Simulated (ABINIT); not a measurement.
Entries from a set of simulations; values are calculated unless marked as measured.

### SnO2 (Cassiterite): modes at Γ and the response to a field

The structure is tetragonal, space group P4_2/mnm (No. 136). Conventional cell: a = 4.725 Å, b = 4.725 Å, c = 3.195 Å, α = 90.00°, β = 90.00°, γ = 90.00°. Sn has 6 O at 2.05 to 2.06 Å nearest. O has 3 Sn at 2.05 to 2.06 Å nearest. Farther neighbours and most contacts between anions are not listed.

```yaml
method: DFT LDA, scalar-relativistic, plane waves, PseudoDojo norm-conserving pseudopotentials
program: ABINIT 10.8.3
settings_of_one_run: cutoff 36 Ha, 4×4×8 k-mesh, nonlocal form spherical harmonics, fixed occupations, q point (0, 0, 0), field response on, tolvrs 1.00e-10
notes: These are harmonic frequencies at zero temperature: anharmonic shifts and linewidths and thermal expansion are left out.
space_group_after_relaxation: P4_2/mnm
volume_per_atom: 11.9 Å³
highest_optical_zone_centre_mode_no_lo_to_term: 756.1 cm⁻¹
lowest_optical_zone_centre_mode: 102.0 cm⁻¹
highest_mode_moved_by_the_lo_to_term: 736.3 cm⁻¹
mean_high_frequency_dielectric_constant: 4.52
largest_born_charge_in_size_third_of_the_trace: 4.28 e
imaginary_optical_modes_at_the_zone_centre_no_q_mesh_in_this_session: none
```

At the LDA level the optical modes of SnO2 (Cassiterite) at the zone centre (no LO-TO term) run from 102 to 756 cm⁻¹. The base run prints -1.0 GPa, mostly the error of a finite basis; the relaxation, with a smoothed and higher cutoff, had brought the cell to rest.

Measured cost of this study's runs, whether or not they are used above (ABINIT, LDA, SnO2, 6 atoms), on shared hosts:

| run | k-mesh | cutoff | hardware | runs | wall time |
| --- | --- | --- | --- | --- | --- |
| single point | 4×4×6 | 36 Ha | 4 MPI ranks of AMD EPYC 9R45 (Zen 5) | 1 | 29 s |
| relax cell and atoms | 4×4×6 | 44 Ha | 4 MPI ranks of AMD EPYC 9R45 (Zen 5) | 1 | 4 min |
| single point | 4×4×8 | 36 Ha | 4 MPI ranks of AMD EPYC 9R45 (Zen 5) | 1 | 19 s |
| non-self-consistent bands | 4×4×8 | 36 Ha | 4 MPI ranks of AMD EPYC 9R45 (Zen 5) | 1 | 22 s |
| zone-centre linear response | 4×4×8 | 36 Ha | 4 MPI ranks of AMD EPYC 9R45 (Zen 5) | 1 | 8.9 min |
| zone-centre analysis | 4×4×8 | 36 Ha | 1 thread of AMD EPYC 9R45 (Zen 5) | 2 | 0.62 to 0.64 s each |

Each time is that of one step. Some steps read the files of earlier runs, which need not all be listed here.

[Host names and launcher messages were left out of these logs when they were recorded.]

[Logs are printed without paths, hosts, clocks, repeated set-up lines and the standing remarks that a program may print on its own settings, such as how far it seeks lower states.]

[Hosts, paths, dates, database ids (printed as entryN), source tags and the programs' standing remarks are cut or masked in the printed files.]
